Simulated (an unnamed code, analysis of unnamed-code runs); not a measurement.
**Li vacancy with H in LiTaO3: local vibrational mode against experiment**

Subject: Li vacancy with H in LiTaO3. Wanted: its local vibrational mode, in one set-up (PBE, 80-site cell, PBE lattice, 420 eV, k: the single point 1/4 1/4 1/4). The model is a cell of 80 host atoms with 1 Li taken out and 1 H put in. The frequencies come from force constants among the defect atom and its neighbours, with the masses of the isotopes named. A local or semilocal functional is the cheapest first rung.

Measured beforehand: O-H stretch, 1H: 3475 cm⁻¹, by FT-IR absorption (“Optical Properties of Mg, Fe, Co-Doped Near-Stoichiometric LiTaO3 Single Crystals”, 2012, pmc:5448910).

Program: the unnamed code. Level of theory: plane-wave PAW DFT, PBE; relaxation of all atoms of a defect supercell. Results are calculated unless marked as measured.

## (1) Set-up

The cell holds 80 atoms: 15 Li, 16 Ta, 48 O and 1 H. Its edges and angles: a = 11.049 Å, b = 11.049 Å, c = 11.049 Å, α = 56.1°, β = 56.1°, γ = 56.1°. It derives from LiTaO3 (space group R3c). Nearest the centre at fractional (0.608, 0.608, 0.607): H80 at 1.08 Å, O65 at 2.07 Å, O56 at 2.08 Å, O37 at 2.08 Å, O68 at 2.28 Å, O39 at 2.28 Å, O60 at 2.29 Å, Ta3 at 3.00 Å.

The host's primitive cell comes from a first run (plane-wave PAW DFT, PBE; relaxation of the host's cell and atoms): vectors of 5.525, 5.525 and 5.525 Å. That is 10.83 Å³ an atom, 2.5 % over the diffraction cell's volume. The supercell is built on it.

## (2) Relaxation, charge 0

Every later number rests on the structure around the defect, so the atoms are relaxed at the host's lattice first.

relax/input.yaml reads:

```yaml
relax:
  f_tol: 0.01
  max_steps: 80
  random_displacement: { amplitude: 0.02, seed: 990 }
crystal:
  lattice:
    - [5.1915499, 2.9973427, 9.28150886]
    - [-5.1915499, 2.9973427, 9.28150886]
    - [0.0, -5.99468549, 9.28150882]
  atoms:
    - { symbol: Li, position: [0.358739674, 0.358739674, 0.358739674] }
    - { symbol: Li, position: [0.108739674, 0.108739674, 0.108739674] }
    - { symbol: Ta, position: [0.499806677, 0.499806677, 0.499806677] }
    - { symbol: Ta, position: [0.249806677, 0.249806677, 0.249806677] }
    - { symbol: O, position: [0.136613302, 0.31876062, 0.440529727] }
    - { symbol: O, position: [0.31876062, 0.440529727, 0.136613302] }
    - { symbol: O, position: [0.440529727, 0.136613302, 0.31876062] }
    - { symbol: O, position: [0.190529727, 0.06876062, 0.386613302] }
    - { symbol: O, position: [0.386613302, 0.190529727, 0.06876062] }
    - { symbol: O, position: [0.06876062, 0.386613302, 0.190529727] }
    - { symbol: Li, position: [0.358739674, 0.358739674, 0.858739674] }
    - { symbol: Li, position: [0.108739674, 0.108739674, 0.608739674] }
    - { symbol: Ta, position: [0.499806677, 0.499806677, 0.999806677] }
    - { symbol: Ta, position: [0.249806677, 0.249806677, 0.749806677] }
    - { symbol: O, position: [0.136613302, 0.31876062, 0.940529727] }
    - { symbol: O, position: [0.31876062, 0.440529727, 0.636613302] }
    - { symbol: O, position: [0.440529727, 0.136613302, 0.81876062] }
    - { symbol: O, position: [0.190529727, 0.06876062, 0.886613302] }
    - { symbol: O, position: [0.386613302, 0.190529727, 0.56876062] }
    - { symbol: O, position: [0.06876062, 0.386613302, 0.690529727] }
    - { symbol: Li, position: [0.358739674, 0.858739674, 0.358739674] }
    - { symbol: Li, position: [0.108739674, 0.608739674, 0.108739674] }
    - { symbol: Ta, position: [0.499806677, 0.999806677, 0.499806677] }
    - { symbol: Ta, position: [0.249806677, 0.749806677, 0.249806677] }
    - { symbol: O, position: [0.136613302, 0.81876062, 0.440529727] }
    - { symbol: O, position: [0.31876062, 0.940529727, 0.136613302] }
    - { symbol: O, position: [0.440529727, 0.636613302, 0.31876062] }
    - { symbol: O, position: [0.190529727, 0.56876062, 0.386613302] }
    - { symbol: O, position: [0.386613302, 0.690529727, 0.06876062] }
    - { symbol: O, position: [0.06876062, 0.886613302, 0.190529727] }
    - { symbol: Li, position: [0.358739674, 0.858739674, 0.858739674] }
    - { symbol: Li, position: [0.108739674, 0.608739674, 0.608739674] }
    - { symbol: Ta, position: [0.499806677, 0.999806677, 0.999806677] }
    - { symbol: Ta, position: [0.249806677, 0.749806677, 0.749806677] }
    - { symbol: O, position: [0.136613302, 0.81876062, 0.940529727] }
    - { symbol: O, position: [0.31876062, 0.940529727, 0.636613302] }
    - { symbol: O, position: [0.440529727, 0.636613302, 0.81876062] }
    - { symbol: O, position: [0.190529727, 0.56876062, 0.886613302] }
    - { symbol: O, position: [0.386613302, 0.690529727, 0.56876062] }
    - { symbol: O, position: [0.06876062, 0.886613302, 0.690529727] }
    - { symbol: Li, position: [0.858739674, 0.358739674, 0.358739674] }
    - { symbol: Li, position: [0.608739674, 0.108739674, 0.108739674] }
    - { symbol: Ta, position: [0.999806677, 0.499806677, 0.499806677] }
    - { symbol: Ta, position: [0.749806677, 0.249806677, 0.249806677] }
    - { symbol: O, position: [0.636613302, 0.31876062, 0.440529727] }
    - { symbol: O, position: [0.81876062, 0.440529727, 0.136613302] }
    - { symbol: O, position: [0.940529727, 0.136613302, 0.31876062] }
    - { symbol: O, position: [0.690529727, 0.06876062, 0.386613302] }
    - { symbol: O, position: [0.886613302, 0.190529727, 0.06876062] }
    - { symbol: O, position: [0.56876062, 0.386613302, 0.190529727] }
    - { symbol: Li, position: [0.858739674, 0.358739674, 0.858739674] }
    - { symbol: Li, position: [0.608739674, 0.108739674, 0.608739674] }
    - { symbol: Ta, position: [0.999806677, 0.499806677, 0.999806677] }
    - { symbol: Ta, position: [0.749806677, 0.249806677, 0.749806677] }
    - { symbol: O, position: [0.636613302, 0.31876062, 0.940529727] }
    - { symbol: O, position: [0.81876062, 0.440529727, 0.636613302] }
    - { symbol: O, position: [0.940529727, 0.136613302, 0.81876062] }
    - { symbol: O, position: [0.690529727, 0.06876062, 0.886613302] }
    - { symbol: O, position: [0.886613302, 0.190529727, 0.56876062] }
    - { symbol: O, position: [0.56876062, 0.386613302, 0.690529727] }
    - { symbol: Li, position: [0.858739674, 0.858739674, 0.358739674] }
    - { symbol: Li, position: [0.608739674, 0.608739674, 0.108739674] }
    - { symbol: Ta, position: [0.999806677, 0.999806677, 0.499806677] }
    - { symbol: Ta, position: [0.749806677, 0.749806677, 0.249806677] }
    - { symbol: O, position: [0.636613302, 0.81876062, 0.440529727] }
    - { symbol: O, position: [0.81876062, 0.940529727, 0.136613302] }
    - { symbol: O, position: [0.940529727, 0.636613302, 0.31876062] }
    - { symbol: O, position: [0.690529727, 0.56876062, 0.386613302] }
    - { symbol: O, position: [0.886613302, 0.690529727, 0.06876062] }
    - { symbol: O, position: [0.56876062, 0.886613302, 0.190529727] }
    - { symbol: Li, position: [0.858739674, 0.858739674, 0.858739674] }
    - { symbol: Ta, position: [0.999806677, 0.999806677, 0.999806677] }
    - { symbol: Ta, position: [0.749806677, 0.749806677, 0.749806677] }
    - { symbol: O, position: [0.636613302, 0.81876062, 0.940529727] }
    - { symbol: O, position: [0.81876062, 0.940529727, 0.636613302] }
    - { symbol: O, position: [0.940529727, 0.636613302, 0.81876062] }
    - { symbol: O, position: [0.690529727, 0.56876062, 0.886613302] }
    - { symbol: O, position: [0.886613302, 0.690529727, 0.56876062] }
    - { symbol: O, position: [0.56876062, 0.886613302, 0.690529727] }
    - { symbol: H, position: [0.522608727, 0.623428302, 0.71761362] }
basis:
  ecutwfc: 420
  xc_grid: 2
hamiltonian:
  xc: pbe
kpoints:
  mp_grid: { grid: [1, 1, 1], shift: [0.25, 0.25, 0.25] }
scf:
  occupations: { method: fermi_dirac, width: 0.01 }
  max_iter: 120
output:
  forces: true
checkpoint:
  write: "../relax.run"
  compress: false
  write_wavefunctions: true
  write_every: 100000
```

On the command line:

```sh
> dft run input.yaml --threads 2 --pin off --max-ram 4710MiB --backend cpu --events-out ev --progress --plain --runs-dir out
```

Numbers of over 12 decimals in the logs are rounded to 6 here.

Output:

```text
[... repeated set-up lines and file paths are left out, and long positions are rounded to six places ...]
Engine: dft, aarch64-unknown-linux-gnu
Pseudopotentials: kind: paw
Pseudopotential: Li, paw, valence charge 3, recommended cutoff 420 eV (normal), Li.paw
Pseudopotential: Ta, paw, valence charge 13, recommended cutoff 420 eV (normal), Ta.paw
Pseudopotential: O, paw, valence charge 6, recommended cutoff 420 eV (normal), O.paw
Pseudopotential: H, paw, valence charge 1, recommended cutoff 420 eV (normal), H.paw
Functional definition: PBE
  parameter kappa = 0.804
  parameter beta = 0.066725
  exchange = pbe_x(kappa = kappa, mu = beta*pi^2/3)
  correlation = pbe_c(beta = beta)
Crystal: 80 atoms, lattice volume = 866.569 Å³
Basis set: ecut = 420 eV, 16993 PW (Γ), exchange–correlation on 150×150×150 points (8 copies of the dense FFT grid, shifted against one another)
Bands: 351, of which v1, the nominal top of the filled ones, is band 271 counted from 1 (270 counted from 0)
Symmetry: 1 space group operations
k-points: 1
Non-local potential: Li, projectors of the file, l = 0: 3, l = 1: 2, l = 2: 1
Non-local potential: Ta, projectors of the file, l = 0: 3, l = 1: 2, l = 2: 2, l = 3: 1
Non-local potential: O, projectors of the file, l = 0: 2, l = 1: 2, l = 2: 1
Non-local potential: H, projectors of the file, l = 0: 2, l = 1: 1
PAW form: soft (Blöchl's): semilocal exchange-correlation on the pseudo side does not see the compensation charge
PAW one-centre angular grid: Li, 110 points (default); XC on 64 Gauss nodes
PAW one-centre angular grid: Ta, 590 points (default); XC on 64 Gauss nodes
PAW one-centre angular grid: O, 110 points (default); XC on 64 Gauss nodes
PAW one-centre angular grid: H, 110 points (default); XC on 64 Gauss nodes
Initial density: superposition of atomic densities (neutral atoms: chi_scale 0, normalization atom), corrected by the library's trained network
Initial wavefunctions: pseudopotential atomic-orbital guess
Functional: x = pbe(κ = 0.804, μ = 0.219515), c = pbe(β = 0.066725)
SCF iter   1: F=—  HF=-189333.994080 eV  |F-HF|=—  |Δ(HF+E_count)|=         —  Δρ=1.81e-3  dr2=1.96e-2  ethr=1.77e-3  ⟨swp⟩=6.0  Hψ=1324  notcnv=0  defer=61
preconditioner: auto → Resta (q_TF=auto, 2.523 Å⁻¹)  ε∞=5.0  [insulator: Δε(μ)=3.621 eV  Ē_g=12.342 eV  σ=0.010 eV  W_gap=1.00  n_scr=234 (ndim 8)  ℏωp=24.7 eV  f_vac=0.022  D(μ)=0.00/eV (n_scr^D=0)  ε∞_Penn≈5.0]
SCF iter   2: F=—  HF=-189333.998427 eV  |F-HF|=—  |Δ(HF+E_count)|=   4.35e-3  Δρ=9.55e-4  dr2=4.27e-3  ethr=3.62e-6  ⟨swp⟩=3.0  Hψ=682  notcnv=0  defer=75
SCF iter   3: F=—  HF=-189334.003328 eV  |F-HF|=—  |Δ(HF+E_count)|=   4.90e-3  Δρ=4.15e-4  dr2=1.39e-3  ethr=7.87e-7  ⟨swp⟩=2.0  Hψ=472  notcnv=0  defer=75
SCF iter   4: F=—  HF=-189334.003849 eV  |F-HF|=—  |Δ(HF+E_count)|=   5.21e-4  Δρ=1.12e-4  dr2=1.08e-4  ethr=2.56e-7  ⟨swp⟩=2.0  Hψ=468  notcnv=0  defer=75
SCF iter   5: F=—  HF=-189334.003897 eV  |F-HF|=—  |Δ(HF+E_count)|=   4.75e-5  Δρ=5.53e-5  dr2=2.52e-5  ethr=1.99e-8  ⟨swp⟩=3.0  Hψ=469  notcnv=0  defer=75
SCF iter   6: F=—  HF=-189334.003902 eV  |F-HF|=—  |Δ(HF+E_count)|=   4.87e-6  Δρ=2.01e-5  dr2=3.37e-6  ethr=4.65e-9  ⟨swp⟩=3.0  Hψ=470  notcnv=0  defer=75
SCF iter   7: F=-189334.003904 eV  HF=-189334.003904 eV  |F-HF|=2.39e-7  |Δ(HF+E_count)|=   2.53e-6  Δρ=1.11e-5  dr2=9.85e-7  ethr=4.61e-10  ⟨swp⟩=4.0  Hψ=1037  notcnv=0
SCF 1 converged in 7 iterations: F = -189334.003904 eV  dr2 = 9.85e-7
  greatest PAW one-centre occupation: 1.000 electrons in one spin orbital (limit 2), on the Li atom at site 1 (counted from 0), in its partial waves of l = 0
relax step   1: F+E_penalty+E_count = -189334.00390409 eV  Δ(F+E_penalty+E_count) = +0.000e0 eV  max|allowed force component| = 2.509e0 eV/Å  Δτ_max = 0.0000 Å  (7 SCF iters, dr2 threshold 2.50e-6 eV, accepted)
[... the SCF cycles and remarks between the steps are left out from here to the last step ...]
relax step   2: F+E_penalty+E_count = -189334.73337525 eV  Δ(F+E_penalty+E_count) = -7.295e-1 eV  max|allowed force component| = 9.001e-1 eV/Å  Δτ_max = 0.1990 Å  (6 SCF iters, dr2 threshold 1.00e-4 eV, accepted)
relax step   3: F+E_penalty+E_count = -189334.83009926 eV  Δ(F+E_penalty+E_count) = -9.672e-2 eV  max|allowed force component| = 5.822e-1 eV/Å  Δτ_max = 0.0860 Å  (5 SCF iters, dr2 threshold 5.06e-5 eV, accepted)
relax step   4: F+E_penalty+E_count = -189334.88395153 eV  Δ(F+E_penalty+E_count) = -5.385e-2 eV  max|allowed force component| = 2.820e-1 eV/Å  Δτ_max = 0.0361 Å  (5 SCF iters, dr2 threshold 4.36e-5 eV, accepted)
relax step   5: F+E_penalty+E_count = -189334.90712999 eV  Δ(F+E_penalty+E_count) = -2.318e-2 eV  max|allowed force component| = 1.187e-1 eV/Å  Δτ_max = 0.0424 Å  (6 SCF iters, dr2 threshold 1.87e-5 eV, accepted)
relax step   6: F+E_penalty+E_count = -189334.90236677 eV  Δ(F+E_penalty+E_count) = +4.763e-3 eV  max|allowed force component| = 1.179e-1 eV/Å  Δτ_max = 0.1408 Å  (7 SCF iters, dr2 threshold 2.50e-6 eV, rejected (line search))
relax step   7: F+E_penalty+E_count = -189334.91663154 eV  Δ(F+E_penalty+E_count) = -9.502e-3 eV  max|allowed force component| = 5.724e-2 eV/Å  Δτ_max = 0.0279 Å  (9 SCF iters, accepted)
relax step   8: F+E_penalty+E_count = -189334.91724473 eV  Δ(F+E_penalty+E_count) = -6.132e-4 eV  max|allowed force component| = 3.537e-2 eV/Å  Δτ_max = 0.0131 Å  (7 SCF iters, dr2 threshold 5.81e-7 eV, accepted)
relax step   9: F+E_penalty+E_count = -189334.91751240 eV  Δ(F+E_penalty+E_count) = -2.677e-4 eV  max|allowed force component| = 1.493e-2 eV/Å  Δτ_max = 0.0081 Å  (7 SCF iters, dr2 threshold 2.91e-7 eV, accepted)
SCF iter   1: F=—  HF=-189334.917595 eV  |F-HF|=—  |Δ(HF+E_count)|=         —  Δρ=2.74e-4  dr2=6.34e-4  ethr=1.16e-6  ⟨swp⟩=4.0  Hψ=768  notcnv=0  defer=75
SCF iter   2: F=—  HF=-189334.917534 eV  |F-HF|=—  |Δ(HF+E_count)|=   6.07e-5  Δρ=1.49e-4  dr2=1.56e-4  ethr=1.17e-7  ⟨swp⟩=1.0  Hψ=404  notcnv=0  defer=75
SCF iter   3: F=—  HF=-189334.917528 eV  |F-HF|=—  |Δ(HF+E_count)|=   5.99e-6  Δρ=7.34e-5  dr2=5.90e-5  ethr=2.88e-8  ⟨swp⟩=2.0  Hψ=426  notcnv=0  defer=75
SCF iter   4: F=—  HF=-189334.917658 eV  |F-HF|=—  |Δ(HF+E_count)|=   1.29e-4  Δρ=1.64e-5  dr2=3.03e-6  ethr=1.09e-8  ⟨swp⟩=2.0  Hψ=420  notcnv=0  defer=75
SCF iter   5: F=—  HF=-189334.917658 eV  |F-HF|=—  |Δ(HF+E_count)|=   2.68e-7  Δρ=6.24e-6  dr2=3.11e-7  ethr=5.58e-10  ⟨swp⟩=2.0  Hψ=528  notcnv=0  defer=75
SCF iter   6: F=—  HF=-189334.917658 eV  |F-HF|=—  |Δ(HF+E_count)|=   1.22e-7  Δρ=4.82e-6  dr2=1.77e-7  ethr=1.85e-11  ⟨swp⟩=4.0  Hψ=1040  notcnv=0
SCF iter   7: F=-189334.917658 eV  HF=-189334.917658 eV  |F-HF|=6.90e-9  |Δ(HF+E_count)|=   1.45e-8  Δρ=9.31e-7  dr2=7.33e-9  ethr=1.85e-11  ⟨swp⟩=2.0  Hψ=974  notcnv=0
SCF 10 converged in 7 iterations: F = -189334.917658 eV  dr2 = 7.33e-9
relax step  10: F+E_penalty+E_count = -189334.91765805 eV  Δ(F+E_penalty+E_count) = -1.457e-4 eV  max|allowed force component| = 7.047e-3 eV/Å  Δτ_max = 0.0066 Å  (7 SCF iters, accepted)
NSCF: frozen V_eff on 1 k-points
the band table was solved once a step of the walk had ended and its energy, with any forces and stress, was formed, with the checks that follow a solve (1413 applications of the Hamiltonian). They found nothing against the state; [...]
SCF converged after 7 iterations
Free energy (F): -189334.917658 eV
Harris-Foulkes:  -189334.917658 eV  (|F-HF|=6.90e-9)
Internal energy: -189334.917658 eV  (E = F + TS)
E sigma→0 (E₀):  -189334.917658 eV
Fermi energy:    9.279225 eV
--- Per-component energies (eV) ---
  E_band       = -4861.899721
  E_kinetic    = 14567.260426
  E_local      = -32570.681176  (includes V_loc(G=0)·N_el)
  E_nonlocal   = 2032.742388
  E_hartree    = 11411.988191
  E_xc         = -7202.950432
  E_vxc        = -7995.790140  (∫ρ·V_xc dr)
  E_paw        = -142255.577845  (= ΣΔE_a)
  E_vpaw       = -3719.527931  (= ΣTr[D̂ρ^β])
  E_aug_tail   = 0.119753  (compensation charges beyond the density's cutoff)
  E_ewald      = -35317.818963
  E_smearing   = -0.000000  (= −TS)
  E_closure    = 0.000000  (closes the sum)
  Σ components = -189334.917658   (vs F -189334.917658, Δ=0.00e0)
--- Forces (eV/Å), atoms counted from 1 ---
  atom   1  Li     0.00066041     0.00195507    -0.00166717
  atom   2  Li    -0.00042633    -0.00054952     0.00191780
  [... 10 atoms left out ...]
  atom  13  Ta     0.00329686     0.00125988    -0.00495990
  [... 20 atoms left out ...]
  atom  34  Ta     0.00343840    -0.00197715     0.00445187
  [... 1 atom left out ...]
  atom  36  O      0.00187956    -0.00043781    -0.00132264
  atom  37  O      0.00311007     0.00504093    -0.00236548
  [... 1 atom left out ...]
  atom  39  O     -0.00049687    -0.00100784     0.00359829
  [... 16 atoms left out ...]
  atom  56  O     -0.00011785     0.00463759     0.00312860
  [... 3 atoms left out ...]
  atom  60  O     -0.00431864     0.00098286    -0.00477682
  [... 4 atoms left out ...]
  atom  65  O     -0.00326877     0.00012902     0.00122717
  [... 2 atoms left out ...]
  atom  68  O      0.00043372    -0.00091718    -0.00023619
  [... 11 atoms left out ...]
  atom  80  H     -0.00608092    -0.00201147    -0.00274530
  max |Σ_I F_I| component: 8.31e-6 eV/Å
--- Band table (eV) ---
  k-point 0: bands = ["-59.8342", "-59.7873", "-59.7631", "-59.7212", [... 343 left out ...] "17.4812", "17.4990", "17.5467", "17.5835"]
--- Relaxed structure (10 steps of the walk, 9 accepted, 0 SCFs on fresh bases) ---
  F+E_penalty+E_count = -189334.91765805 eV   max|allowed force component| = 7.047e-3 eV/Å
  atoms:
    - { symbol: Li, position: [0.351937, 0.355039, 0.370176] }
    - { symbol: Li, position: [0.113435, 0.106395, 0.104136] }
    [... 10 atoms left out ...]
    - { symbol: Ta, position: [0.503185, 0.487994, 1.017377] }
    [... 20 atoms left out ...]
    - { symbol: Ta, position: [0.244939, 0.753544, 0.744896] }
    [... 1 atom left out ...]
    - { symbol: O, position: [0.318396, 0.940086, 0.634050] }
    - { symbol: O, position: [0.449679, 0.636443, 0.811600] }
    [... 1 atom left out ...]
    - { symbol: O, position: [0.379490, 0.692951, 0.567410] }
    [... 16 atoms left out ...]
    - { symbol: O, position: [0.824402, 0.432269, 0.641639] }
    [... 3 atoms left out ...]
    - { symbol: O, position: [0.565414, 0.382391, 0.692616] }
    [... 4 atoms left out ...]
    - { symbol: O, position: [0.639215, 0.826357, 0.432282] }
    [... 2 atoms left out ...]
    - { symbol: O, position: [0.691534, 0.565598, 0.381763] }
    [... 11 atoms left out ...]
    - { symbol: H, position: [0.544340, 0.627164, 0.718762] }
```

The job ended after 4.7 min (2 threads of Arm Neoverse V2, shared host; peak memory 2 GiB; 9.1 min of CPU time).

(Continued in part 2 of 2.)

[Logs are printed without paths, hosts, clocks, repeated set-up lines and the standing remarks that a program may print on its own settings, such as how far it seeks lower states.]

[Hosts, paths, dates, database ids (printed as entryN), source tags and the programs' standing remarks are cut or masked in the printed files.]

[For some hosts the program warned that the k-mesh of the response run may be too coarse for force constants and the static dielectric constant; such warnings are not shown here.]
